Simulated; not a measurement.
**Charge state +1 of Hf_Ca in CaO (Fm-3m)**

How does the lattice of CaO (Fm-3m) respond to Hf_Ca at charge +1, and which states lie at the filling edge? The model is a cell of 54 host atoms with 1 Ca taken out and 1 Hf put in.

Method: plane-wave PAW DFT, r2SCAN; relaxation and single points of a defect supercell at fixed charge in a uniform background.

### 1. Set-up

The cell holds 54 atoms: 26 Ca, 27 O and 1 Hf. Cell: a = 10.173 Å, b = 10.173 Å, c = 10.173 Å, α = 60.0°, β = 60.0°, γ = 60.0°. It derives from CaO (space group Fm-3m). Nearest the centre at fractional (0.667, 0.667, 0.333): Hf51 at 0.00 Å, O32 at 2.40 Å, O28 at 2.40 Å, O44 at 2.40 Å, O34 at 2.40 Å, O46 at 2.40 Å, O50 at 2.40 Å, Ca45 at 3.39 Å. The cell carries charge +1.

Structure file:

```xyz
54
Lattice="0.0000 7.1931 7.1931 7.1931 0.0000 7.1931 7.1931 7.1931 0.0000" Properties=species:S:1:pos:R:3 pbc="T T T"
Ca    0.0000    0.0000    0.0000
O     2.3977    2.3977    2.3977
Ca    2.3977    2.3977    0.0000
O     4.7954    4.7954    2.3977
Ca    4.7954    4.7954    0.0000
O     7.1931    7.1931    2.3977
Ca    2.3977    0.0000    2.3977
O     4.7954    2.3977    4.7954
Ca    4.7954    2.3977    2.3977
O     7.1931    4.7954    4.7954
Ca    7.1931    4.7954    2.3977
O     9.5908    7.1931    4.7954
Ca    4.7954    0.0000    4.7954
O     7.1931    2.3977    7.1931
Ca    7.1931    2.3977    4.7954
O     9.5908    4.7954    7.1931
Ca    9.5908    4.7954    4.7954
O    11.9885    7.1931    7.1931
Ca    0.0000    2.3977    2.3977
O     2.3977    4.7954    4.7954
Ca    2.3977    4.7954    2.3977
O     4.7954    7.1931    4.7954
Ca    4.7954    7.1931    2.3977
O     7.1931    9.5908    4.7954
Ca    2.3977    2.3977    4.7954
O     4.7954    4.7954    7.1931
Ca    4.7954    4.7954    4.7954
O     7.1931    7.1931    7.1931
Ca    7.1931    7.1931    4.7954
O     9.5908    9.5908    7.1931
Ca    4.7954    2.3977    7.1931
O     7.1931    4.7954    9.5908
Ca    7.1931    4.7954    7.1931
O     9.5908    7.1931    9.5908
Ca    9.5908    7.1931    7.1931
O    11.9885    9.5908    9.5908
Ca    0.0000    4.7954    4.7954
O     2.3977    7.1931    7.1931
Ca    2.3977    7.1931    4.7954
O     4.7954    9.5908    7.1931
Ca    4.7954    9.5908    4.7954
O     7.1931   11.9885    7.1931
Ca    2.3977    4.7954    7.1931
O     4.7954    7.1931    9.5908
Ca    4.7954    7.1931    7.1931
O     7.1931    9.5908    9.5908
Ca    7.1931    9.5908    7.1931
O     9.5908   11.9885    9.5908
Ca    4.7954    4.7954    9.5908
O     7.1931    7.1931   11.9885
Hf    7.1931    7.1931    9.5908
O     9.5908    9.5908   11.9885
Ca    9.5908    9.5908    9.5908
O    11.9885   11.9885   11.9885
```

Screening for the image-charge correction: ε∞ = 3.85, ε0 = 16.67, computed on the host (DFPT, PBEsol, on the r2SCAN cell), and a cell off the functional's own equilibrium shifts the ionic part.

The cell's shortest repeat is 10.2 Å.

The run is spin-polarised, with the moment locked to 1 μB.

### 2. Geometry, r2SCAN

Random displacements of about 0.05 Å break the site symmetry at the start, so that the relaxation can reach a distorted minimum if there is one. Forces are taken at one point at (¼, ¼, ¼). The cell holds 1 electron fewer than the neutral one, with a uniform background that keeps it neutral on the whole. The electron count is odd, so at least one spin is unpaired; this run locks the moment at 1 μB.

qp1_M1.relax/input.yaml

```yaml
crystal:
  lattice:
    - [0.0, 2.39769239, 2.39769239]
    - [2.39769239, 0.0, 2.39769239]
    - [2.39769239, 2.39769239, 0.0]
  atoms:
    - { symbol: Ca, position: [0.0, 0.0, 0.0] }
    - { symbol: O, position: [0.5, 0.5, 0.5] }
  supercell: [3, 3, 3]
  defects: [{ substitution: { at: 50, symbol: Hf } }]
total_charge: 1
basis:
  ecutwfc: 500
  xc_grid: 2
hamiltonian:
  xc: r2scan
  pseudopotentials: { kind: paw, paw: { folder: soft_1 } }
kpoints:
  mp_grid: { grid: [1, 1, 1], shift: [0.25, 0.25, 0.25] }
magnetization:
  spin_polarized: true
  initial_magnetization: 1
  spin_locking: { lock_magnetization: hard }
scf:
  occupations: { method: fixed }
  max_iter: 60
output:
  forces: true
  charged_corrections: { epsilon: 3.85, static_epsilon: 16.67 }
relax:
  f_tol: 0.02
  max_steps: 80
  random_displacement: { amplitude: 0.05, seed: 2867 }
checkpoint:
  write: "../qp1_M1.relax.run"
  compress: false
  write_wavefunctions: true
  write_every: 100000
```

Run with:

```
> dft run input.yaml --threads 4 --pin off --max-ram 15073MiB --backend cpu --events-out ev --progress --plain --runs-dir out
```

Numbers of over 12 decimals in the logs are rounded to 6 here.

The program printed:

```text
[... repeated set-up lines and file paths are left out, and long positions are rounded to six places ...]
Warning: This run holds its total moment fixed (magnetization.spin_locking.lock_magnetization: hard) and mixes its density by anderson or broyden (scf.mixing.algorithm, typed or taken by auto). [...]
Engine: dft, aarch64-unknown-linux-gnu
Pseudopotentials: kind: paw
Pseudopotential: Ca, paw, valence charge 10, recommended cutoff 500 eV (meta_gga), soft_1/Ca.paw
Pseudopotential: O, paw, valence charge 6, recommended cutoff 500 eV (meta_gga), soft_1/O.paw
Pseudopotential: Hf, paw, valence charge 26, recommended cutoff 500 eV (meta_gga), soft_1/Hf.paw
Functional definition: r2SCAN
  parameter k0 = 0.174
  parameter k1 = 0.065
  parameter a1 = 4.9479
  exchange = r2scan_x(k0 = k0, k1 = k1, a1 = a1)
  correlation = r2scan_c
Crystal: 54 atoms, lattice volume = 744.345 Å³
Basis set: ecut = 500 eV, 18883 PW (Γ), exchange–correlation on 150×150×150 points (8 copies of the dense FFT grid, shifted against one another)
Bands: 278, of which v1, the nominal top of the filled ones, is band 224 counted from 1 (223 counted from 0)
Symmetry: 1 space group operations
k-points: 1
Non-local potential: Ca, projectors of the file, l = 0: 3, l = 1: 2, l = 2: 2
Non-local potential: O, projectors of the file, l = 0: 2, l = 1: 2, l = 2: 1
Non-local potential: Hf, projectors of the file, l = 0: 3, l = 1: 2, l = 2: 2, l = 3: 3
PAW form: soft (Blöchl's): semilocal exchange-correlation on the pseudo side does not see the compensation charge
PAW frozen core: Ca, regenerated for the run's functional (the file was generated under x = pbe(κ = 0.804, μ = 0.219515), c = pbe(β = 0.066725))
PAW frozen core: O, regenerated for the run's functional (the file was generated under x = pbe(κ = 0.804, μ = 0.219515), c = pbe(β = 0.066725))
PAW frozen core: Hf, regenerated for the run's functional (the file was generated under x = pbe(κ = 0.804, μ = 0.219515), c = pbe(β = 0.066725))
PAW one-centre angular grid: Ca, 302 points (default); XC on 160 Gauss nodes
PAW one-centre angular grid: O, 302 points (default); XC on 160 Gauss nodes
PAW one-centre angular grid: Hf, 974 points (default); XC on 224 Gauss nodes
Initial density: superposition of atomic densities (chi_scale 0.1, normalization cell, long waves kept (reshape's long-wave potential 0.16 eV rms))
Starting moments: Σ|m| = 1 μB on 54 of 54 sites
Initial wavefunctions: pseudopotential atomic-orbital guess
Functional: x = r2scan, c = r2scan; τ floored in thin density (d = 2e-4 eV/Å³)
SCF iter   1: F=—  HF=-78565.713334 eV  |F-HF|=—  |Δ(HF+E_count)|=         —  Δρ=4.61e-2 (↑4.61e-2 ↓4.54e-2)  dr2=5.43e1  dr2_τ=3.43e-1  dr2_m=1.02e-1  M=1.000 μB ∫|m|=1.030 μB  β_m=1.20  ethr=3.10e-3  ⟨swp⟩=5.0  Hψ=1706  notcnv=0  defer=104
preconditioner: auto → Resta (q_TF=auto, 2.506 Å⁻¹)  ε∞=3.2  [insulator: Δε(μ)=0.051 eV  Ē_g=17.987 eV  n_scr=180 (ndim 8)  ℏωp=26.8 eV  f_vac=0.000  ε∞_Penn≈3.2]
spin=Collinear: Resta preconditioning applied to the charge; magnetization (m = ρ↑ − ρ↓) channel mixes plain (no charge-response kernel on spin).
SCF iter   2: F=—  HF=-78559.452554 eV  |F-HF|=—  |Δ(HF+E_count)|=    6.26e0  Δρ=2.03e-2 (↑2.02e-2 ↓2.03e-2)  dr2=1.23e1  dr2_τ=2.27e-1  dr2_m=3.59e-3  M=1.000 μB ∫|m|=1.099 μB  β_m=1.20  ethr=3.10e-3  ⟨swp⟩=2.5  Hψ=1062  notcnv=0  defer=102  κ⁻¹=1.0e0(r=1)
SCF iter   3: F=—  HF=-78558.762389 eV  |F-HF|=—  |Δ(HF+E_count)|=   6.90e-1  Δρ=1.27e-2 (↑1.27e-2 ↓1.27e-2)  dr2=5.23e0  dr2_τ=5.64e-2  dr2_m=3.45e-4  M=1.000 μB ∫|m|=1.092 μB  β_m=1.20  ethr=2.76e-3  ⟨swp⟩=2.5  Hψ=889  notcnv=0  defer=98  κ⁻¹=4.1e-2(r=2)
SCF iter   4: F=—  HF=-78559.781080 eV  |F-HF|=—  |Δ(HF+E_count)|=    1.02e0  Δρ=4.88e-3 (↑4.88e-3 ↓4.84e-3)  dr2=6.09e-1  dr2_τ=9.93e-3  dr2_m=6.78e-4  M=1.000 μB ∫|m|=1.091 μB  β_m=1.20  ethr=1.17e-3  ⟨swp⟩=3.0  Hψ=918  notcnv=0  defer=100  κ⁻¹=8.4e-3(r=3)
SCF iter   5: F=—  HF=-78559.968379 eV  |F-HF|=—  |Δ(HF+E_count)|=   1.87e-1  Δρ=3.11e-3 (↑3.11e-3 ↓3.07e-3)  dr2=1.58e-1  dr2_τ=4.06e-3  dr2_m=1.79e-4  M=1.000 μB ∫|m|=1.091 μB  β_m=1.20  ethr=1.36e-4  ⟨swp⟩=3.0  Hψ=1056  notcnv=0  defer=102  κ⁻¹=8.5e-4(r=4)
SCF iter   6: F=—  HF=-78560.015719 eV  |F-HF|=—  |Δ(HF+E_count)|=   4.73e-2  Δρ=8.71e-4 (↑8.71e-4 ↓7.66e-4)  dr2=1.33e-2  dr2_τ=1.86e-4  dr2_m=1.35e-4  M=1.000 μB ∫|m|=1.089 μB  β_m=1.20  ethr=3.53e-5  ⟨swp⟩=3.5  Hψ=916  notcnv=0  defer=105  κ⁻¹=1.4e-4(r=5)
SCF iter   7: F=—  HF=-78560.018262 eV  |F-HF|=—  |Δ(HF+E_count)|=   2.54e-3  Δρ=5.11e-4 (↑5.11e-4 ↓4.88e-4)  dr2=4.76e-3  dr2_τ=7.39e-5  dr2_m=2.52e-5  M=1.000 μB ∫|m|=1.089 μB  β_m=1.20  ethr=2.98e-6  ⟨swp⟩=2.5  Hψ=913  notcnv=0  defer=105  κ⁻¹=4.4e-5(r=6)
SCF iter   8: F=—  HF=-78560.020960 eV  |F-HF|=—  |Δ(HF+E_count)|=   2.70e-3  Δρ=2.64e-4 (↑2.64e-4 ↓2.59e-4)  dr2=1.31e-3  dr2_τ=2.13e-5  dr2_m=1.78e-5  M=1.000 μB ∫|m|=1.089 μB  β_m=1.20  ethr=1.06e-6  ⟨swp⟩=2.5  Hψ=1008  notcnv=0  defer=105  κ⁻¹=1.7e-5(r=7)
SCF iter   9: F=—  HF=-78560.021531 eV  |F-HF|=—  |Δ(HF+E_count)|=   5.71e-4  Δρ=1.43e-4 (↑1.43e-4 ↓1.22e-4)  dr2=3.17e-4  dr2_τ=4.26e-6  dr2_m=7.55e-6  M=1.000 μB ∫|m|=1.089 μB  β_m=1.20  ethr=2.94e-7  ⟨swp⟩=2.5  Hψ=912  notcnv=0  defer=105  κ⁻¹=3.7e-6(r=8)
SCF iter  10: F=—  HF=-78560.021605 eV  |F-HF|=—  |Δ(HF+E_count)|=   7.43e-5  Δρ=1.05e-4 (↑1.05e-4 ↓8.11e-5)  dr2=1.45e-4  dr2_τ=1.75e-6  dr2_m=3.13e-6  M=1.000 μB ∫|m|=1.089 μB  β_m=1.20  ethr=7.09e-8  ⟨swp⟩=2.5  Hψ=910  notcnv=0  defer=105  κ⁻¹=5.5e-6(r=8)
SCF iter  11: F=—  HF=-78560.021619 eV  |F-HF|=—  |Δ(HF+E_count)|=   1.39e-5  Δρ=6.65e-5 (↑6.65e-5 ↓5.44e-5)  dr2=6.54e-5  dr2_τ=8.26e-7  dr2_m=5.27e-7  M=1.000 μB ∫|m|=1.089 μB  β_m=1.20  ethr=3.25e-8  ⟨swp⟩=2.5  Hψ=866  notcnv=0  defer=105  κ⁻¹=1.7e-6(r=8)
SCF iter  12: F=—  HF=-78560.021632 eV  |F-HF|=—  |Δ(HF+E_count)|=   1.26e-5  Δρ=3.11e-5 (↑3.11e-5 ↓2.83e-5)  dr2=1.36e-5  dr2_τ=4.16e-7  dr2_m=4.75e-7  M=1.000 μB ∫|m|=1.089 μB  β_m=1.20  ethr=1.46e-8  ⟨swp⟩=3.0  Hψ=977  notcnv=0  defer=105  κ⁻¹=7.7e-6(r=8)
SCF iter  13: F=—  HF=-78560.021641 eV  |F-HF|=—  |Δ(HF+E_count)|=   9.28e-6  Δρ=2.42e-5 (↑2.42e-5 ↓1.48e-5)  dr2=5.45e-6  dr2_τ=1.53e-7  dr2_m=5.34e-7  M=1.000 μB ∫|m|=1.089 μB  β_m=1.20  ethr=2.24e-9  ⟨swp⟩=4.0  Hψ=1542  notcnv=0  κ⁻¹=1.1e-5(r=8)
SCF iter  14: F=—  HF=-78560.021644 eV  |F-HF|=—  |Δ(HF+E_count)|=   3.28e-6  Δρ=2.19e-5 (↑2.19e-5 ↓1.18e-5)  dr2=4.34e-6  dr2_τ=9.43e-8  dr2_m=3.79e-7  M=1.000 μB ∫|m|=1.089 μB  β_m=1.20  ethr=1.22e-9  ⟨swp⟩=4.0  Hψ=1495  notcnv=0  κ⁻¹=4.7e-5(r=8)
[...]
SCF iter   3: F=—  HF=-78561.891509 eV  |F-HF|=—  |Δ(HF+E_count)|=   6.24e-5  Δρ=4.05e-5 (↑3.86e-5 ↓4.05e-5)  dr2=4.78e-5  dr2_τ=8.00e-7  dr2_m=1.70e-7  M=1.000 μB ∫|m|=1.112 μB  β_m=1.20  ethr=4.67e-8  ⟨swp⟩=2.0  Hψ=835  notcnv=0  defer=94  κ⁻¹=6.8e-2(r=2)
SCF iter   4: F=—  HF=-78561.892983 eV  |F-HF|=—  |Δ(HF+E_count)|=   1.47e-3  Δρ=1.89e-5 (↑1.80e-5 ↓1.89e-5)  dr2=8.89e-6  dr2_τ=1.77e-7  dr2_m=5.15e-8  M=1.000 μB ∫|m|=1.112 μB  β_m=1.20  ethr=1.07e-8  ⟨swp⟩=2.0  Hψ=899  notcnv=0  defer=94  κ⁻¹=2.7e-3(r=3)
SCF iter   5: F=—  HF=-78561.892983 eV  |F-HF|=—  |Δ(HF+E_count)|=   1.95e-7  Δρ=8.89e-6 (↑8.62e-6 ↓8.89e-6)  dr2=1.74e-6  dr2_τ=5.52e-8  dr2_m=4.20e-8  M=1.000 μB ∫|m|=1.112 μB  β_m=1.20  ethr=1.99e-9  ⟨swp⟩=2.0  Hψ=864  notcnv=0  defer=94  κ⁻¹=1.0e-3(r=4)
SCF iter   6: F=—  HF=-78561.892983 eV  |F-HF|=—  |Δ(HF+E_count)|=   3.17e-7  Δρ=4.39e-6 (↑4.39e-6 ↓4.17e-6)  dr2=5.24e-7  dr2_τ=9.39e-9  dr2_m=3.67e-9  M=1.000 μB ∫|m|=1.112 μB  β_m=1.20  ethr=3.89e-10  ⟨swp⟩=2.0  Hψ=864  notcnv=0  defer=94  κ⁻¹=1.0e-4(r=5)
SCF iter   7: F=—  HF=-78561.892983 eV  |F-HF|=—  |Δ(HF+E_count)|=   1.10e-8  Δρ=2.48e-6 (↑2.36e-6 ↓2.48e-6)  dr2=1.36e-7  dr2_τ=3.17e-9  dr2_m=2.49e-9  M=1.000 μB ∫|m|=1.112 μB  β_m=1.20  ethr=1.17e-10  ⟨swp⟩=2.0  Hψ=893  notcnv=0  defer=94  κ⁻¹=6.4e-5(r=6)
SCF iter   8: F=—  HF=-78561.892983 eV  |F-HF|=—  |Δ(HF+E_count)|=   1.72e-8  Δρ=1.08e-6 (↑1.04e-6 ↓1.08e-6)  dr2=2.51e-8  dr2_τ=5.46e-10  dr2_m=8.89e-10  M=1.000 μB ∫|m|=1.112 μB  β_m=1.20  ethr=2.24e-11  ⟨swp⟩=3.0  Hψ=1458  notcnv=0  κ⁻¹=1.3e-5(r=7)
SCF iter   9: F=-78561.892983 eV  HF=-78561.892983 eV  |F-HF|=1.30e-9  |Δ(HF+E_count)|=   6.68e-9  Δρ=6.41e-7 (↑6.30e-7 ↓6.41e-7)  dr2=8.26e-9  dr2_τ=2.09e-10  dr2_m=1.66e-10  M=1.000 μB ∫|m|=1.112 μB  ethr=5.62e-12  ⟨swp⟩=3.0  Hψ=1386  notcnv=0
SCF 6 converged in 9 iterations: F = -78561.892983 eV  dr2 = 8.26e-9
relax step   6: F+E_penalty+E_count = -78561.89298349 eV  Δ(F+E_penalty+E_count) = -4.493e-4 eV  max|allowed force component| = 1.071e-2 eV/Å  Δτ_max = 0.0029 Å  (9 SCF iters, accepted)
NSCF: frozen V_eff on 1 k-points
the band table was solved once a step of the walk had ended and its energy, with any forces and stress, was formed, with the checks that follow a solve (2511 applications of the Hamiltonian). They found nothing against the state; [...]
iter 1 solved again at ethr=1.85e-12 eV; its pass at ethr=3.10e-3 eV (dr2=8.29e-9 eV) is discarded
SCF iter   1: F=—  HF=-78561.892983 eV  |F-HF|=—  |Δ(HF+E_count)|=         —  Δρ=6.41e-7 (↑6.30e-7 ↓6.41e-7)  dr2=8.26e-9  dr2_τ=2.10e-10  dr2_m=1.67e-10  M=1.000 μB ∫|m|=1.112 μB  β_m=1.20  ethr=1.85e-12  ⟨swp⟩=2.0  Hψ=1906  notcnv=0
SCF iter   2: F=-78561.892983 eV  HF=-78561.892983 eV  |F-HF|=9.31e-10  |Δ(HF+E_count)|=   1.69e-9  Δρ=4.63e-7 (↑4.54e-7 ↓4.63e-7)  dr2=4.70e-9  dr2_τ=9.89e-11  dr2_m=3.50e-11  M=1.000 μB ∫|m|=1.112 μB  ethr=1.85e-12  ⟨swp⟩=2.0  Hψ=1009  notcnv=0
SCF 7 converged in 2 iterations: F = -78561.892983 eV  dr2 = 4.70e-9
NSCF: frozen V_eff on 1 k-points
the band table was solved once a step of the walk had ended and its energy, with any forces and stress, was formed, with the checks that follow a solve (1777 applications of the Hamiltonian). They found nothing against the state; [...]
SCF converged after 2 iterations
Stability not checked: this state was not tested for a lower state beside it, because the mixer in use, unlike msr1, does not test its closes by its own steps (another_mixer; see scf.mixing.algorithm and scf.lower_state_search)
Magnetization: 1.0000 μB (224.0000 up, 223.0000 down)
Absolute magnetization: 1.1179 μB (∫|ρ↑−ρ↓|, with the PAW one-centre terms)
Spin contamination: 0.0007 ħ² per cell (⟨S²⟩ above its minimum at these occupations)
Per-site moments (μB) at R_I (Å): [(0.018831, 0.984563), (-0.000749136, 0.986101), (0.00679948, 0.988582), [... 51 left out ...]
Free energy (F): -78561.892983 eV
Harris-Foulkes:  -78561.892983 eV  (|F-HF|=9.31e-10)
Internal energy: -78561.892983 eV  (E = F + TS)
E sigma→0 (E₀):  -78561.892983 eV
Fermi energy:    12.132959 (↑ 12.132959, ↓ 7.609686) eV
--- Per-component energies (eV) ---
  E_band       = -3076.825907
  E_kinetic    = 11655.288851
  E_local      = -32562.262336  (includes V_loc(G=0)·N_el)
  E_nonlocal   = 3782.375373
  E_hartree    = 12219.582202
  E_xc         = -5517.758035
  E_vxc        = -7779.840567  (∫ρ·V_xc dr)
  E_paw        = -34816.016144  (= ΣΔE_a)
  E_vpaw       = -3086.573364  (= ΣTr[D̂ρ^β])
  E_aug_tail   = 0.007454  (compensation charges beyond the density's cutoff)
  E_vtau       = 475.016163  (kinetic-family band-sum trace: ∫τ·v_τ [+ j·A + Jᵃ·Aᵃ] dr)
  E_ewald      = -33316.832189
  E_core_change = -6.278160  (= ΣΔE_core)
  E_smearing   = -0.000000  (= −TS)
  E_closure    = -0.000000  (closes the sum)
  E_deformation_potential = 19.503067  (in the stress; not in F)
  Σ components = -78561.892983   (vs F -78561.892983, Δ=0.00e0)
--- Forces (eV/Å), atoms counted from 1 ---
  atom   1  Ca     0.00065573     0.00382535     0.00634262
  atom   2  O      0.00333802    -0.00208225     0.00030651
  [... 25 atoms left out ...]
  atom  28  O      0.00002938    -0.00405934     0.00185267
  [... 3 atoms left out ...]
  atom  32  O     -0.00030790    -0.00956048    -0.00407745
  [... 1 atom left out ...]
  atom  34  O      0.00121523     0.00021919    -0.00043939
  atom  35  Ca     0.00302063    -0.00333221    -0.00039734
  [... 8 atoms left out ...]
  atom  44  O     -0.00104392    -0.00446594     0.00165889
  atom  45  Ca    -0.00560616    -0.00015164    -0.00391662
  atom  46  O      0.00118086     0.00779902     0.00216404
  [... 2 atoms left out ...]
  atom  49  Ca    -0.00545411     0.00223599     0.00018836
  atom  50  O     -0.00071052     0.00333488     0.00057591
  atom  51  Hf     0.00058435    -0.00405136    -0.00218354
  [... 3 atoms left out ...]
  max |Σ_I F_I| component: 7.20e-2 eV/Å
--- Charged-cell corrections in eV (Makov–Payne, q = +1.000 e, ε = 16.670) ---
  F (periodic)     = -78561.892983  (uncorrected; the corrections below are reported, never added to it)
  E_corr1          = +0.137647  (monopole, q²α_M/2εL)
  F Makov-Payne    = -78561.755336  (F + E_corr1; no measured alignment; for a localised charge, not one spread in a band: unchecked)
  no potential alignment in this run, which stands beside a crystal: run the host's input off dft write-host-input, and read the two finished runs by dft place-levels (neither reads a slab, a wire or a sheet, whose cell leaves a vacuum)
--- Band table (eV) ---
  k-point 0 ↑: bands = ["-54.0848", "-31.4323", "-31.4198", "-31.3553", [... 270 left out ...] "15.9981", "16.0537", "16.1111", "16.1179"]
  k-point 0 ↓: bands = ["-54.0121", "-31.4146", "-31.4034", "-31.3302", [... 270 left out ...] "16.0215", "16.0850", "16.1428", "16.1456"]
--- Relaxed structure (6 steps of the walk, 6 accepted, 0 SCFs on fresh bases) ---
  F+E_penalty+E_count = -78561.89298349 eV   max|allowed force component| = 1.071e-2 eV/Å
  atoms:
    - { symbol: Ca, position: [0.000661, 0.001072, -0.001479] }
    - { symbol: O, position: [0.166369, 0.167384, 0.164994] }
    [... 25 atoms left out ...]
    - { symbol: O, position: [0.514348, 0.516827, 0.483595] }
    [... 3 atoms left out ...]
    - { symbol: O, position: [0.517125, 0.815467, 0.183303] }
    [... 1 atom left out ...]
    - { symbol: O, position: [0.515340, 0.817678, 0.484403] }
    - { symbol: Ca, position: [0.331412, 0.667341, 0.667263] }
    [... 8 atoms left out ...]
    - { symbol: O, position: [0.817140, 0.516950, 0.180744] }
    - { symbol: Ca, position: [0.666795, 0.332224, 0.333139] }
    - { symbol: O, position: [0.815397, 0.519183, 0.481801] }
    [... 2 atoms left out ...]
    - { symbol: Ca, position: [0.666490, 0.667308, -0.002869] }
    - { symbol: O, position: [0.818080, 0.817831, 0.181523] }
    - { symbol: Hf, position: [0.666268, 0.667312, 0.332580] }
    [... 3 atoms left out ...]
```

Run time: 4.1 min. Hardware: 4 threads of Arm Neoverse V2, shared host; peak memory 3.3 GiB; 16 min of CPU time.

Step by step:

```tsv
step	energy less that of the first step (eV)	largest force component (eV/Å)
1	0.0000	2.3179
2	-1.5114	0.7984
3	-1.8236	0.2714
4	-1.8657	0.1449
5	-1.8709	0.0276
6	-1.8713	0.0107
```

The atoms that moved most (Å, from the sites as typed, ahead of the random displacement, the mean shift of all atoms taken out):

```tsv
atom	dx	dy	dz	length
O32	-0.008	0.252	-0.007	0.252
O46	0.008	-0.251	0.007	0.251
O44	0.224	-0.006	0.004	0.224
O34	-0.224	0.007	-0.004	0.224
O50	-0.004	0.006	-0.223	0.223
O28	0.004	-0.006	0.223	0.223
Ca19	-0.004	-0.031	-0.004	0.031
Ca11	0.004	0.031	0.003	0.031
```

The largest force component ends at 0.0107 eV/Å, within the tolerance of 0.02 eV/Å. The energy fell by 1.87 eV, counted from the randomly displaced start.

Neighbours of Hf51 at the end:

```tsv
atom	distance (Å)
O46	2.146
O32	2.147
O34	2.174
O44	2.174
O50	2.175
O28	2.175
Ca39	3.403
Ca45	3.403
Ca13	3.405
Ca35	3.405
Ca9	3.408
Ca47	3.408
Ca37	3.408
Ca21	3.409
Ca15	3.411
Ca53	3.411
```

[end of part 1 of 2]

[Logs are printed without paths, hosts, clocks, repeated set-up lines and the standing remarks that a program may print on its own settings, such as how far it seeks lower states.]

[Hosts, paths, dates, database ids (printed as entryN), source tags and the programs' standing remarks are cut or masked in the printed files.]

[A defect's name tells the site on which it was built; relaxed atoms can leave that site.]

[For some hosts the program warned that the k-mesh of the response run may be too coarse for force constants and the static dielectric constant; such warnings are not shown here.]
